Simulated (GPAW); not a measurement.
NaF (Villiaumite), treated twice.

The database entry behind the starting cell differs from later determinations by our own check (0.1 to 0.3 % short, probably kX units), so it need not match the best structure at ambient conditions.

```xyz
2
Lattice="0.0000 2.3100 2.3100 2.3100 0.0000 2.3100 2.3100 2.3100 0.0000" Properties=species:S:1:pos:R:3 pbc="T T T"
Na    0.0000    0.0000    0.0000
F     2.3100    2.3100    2.3100
```

The cell and positions come from the Crystallography Open Database and are kept as given unless a step says otherwise.

The first (GPAW, G0W0 on PBE, PAW, 6×6×6 mesh, 129 bands, screening to 175 eV, Godby-Needs plasmon pole) moved the gap on the mesh from 6.38 eV to 10.54 eV.

**Question.** What gap does the second give (GPAW, G0W0 on PBE, PAW, 6×6×6 mesh, 129 bands, screening to 175 eV, full frequency, Hilbert transform)?

10.66 eV, that is +0.11 eV from the first. The treatment of frequency matters here.

These stock PAW sets were not made for GW.

In the G0W0 run levels were corrected at 1 k point alone, so a gap called «on the mesh» is the least over those, and an edge elsewhere would be missed.

Measured cost of this study's runs, whether or not they are used above (GPAW, PBE, NaF, 2 atoms, k-mesh 6×6×6, cutoff 600 eV), all on 4 MPI ranks of Arm Neoverse V1, shared host:

| run | bands | screening cutoff | frequencies | wall time |
| --- | --- | --- | --- | --- |
| states at fixed density | 139 | – | – | 6.5 s |
| G0W0 | 129 | 175 eV | plasmon pole | 57 s |
| G0W0 | 129 | 175 eV | full frequency | 1.7 min |

Each time is that of one step. Some steps read the files of earlier runs, which need not all be listed here.

[Paths, hosts, dates, memory and timing lines, banners, echoed tables and standing remarks are left out of the program output.]

[Logs are printed without paths, hosts, clocks, repeated set-up lines and the standing remarks that a program may print on its own settings, such as how far it seeks lower states.]

[Runs of the session that timed out or met a known fault of the program may be left out.]

[Hosts, paths, dates, database ids (printed as entryN), source tags and the programs' standing remarks are cut or masked in the printed files.]
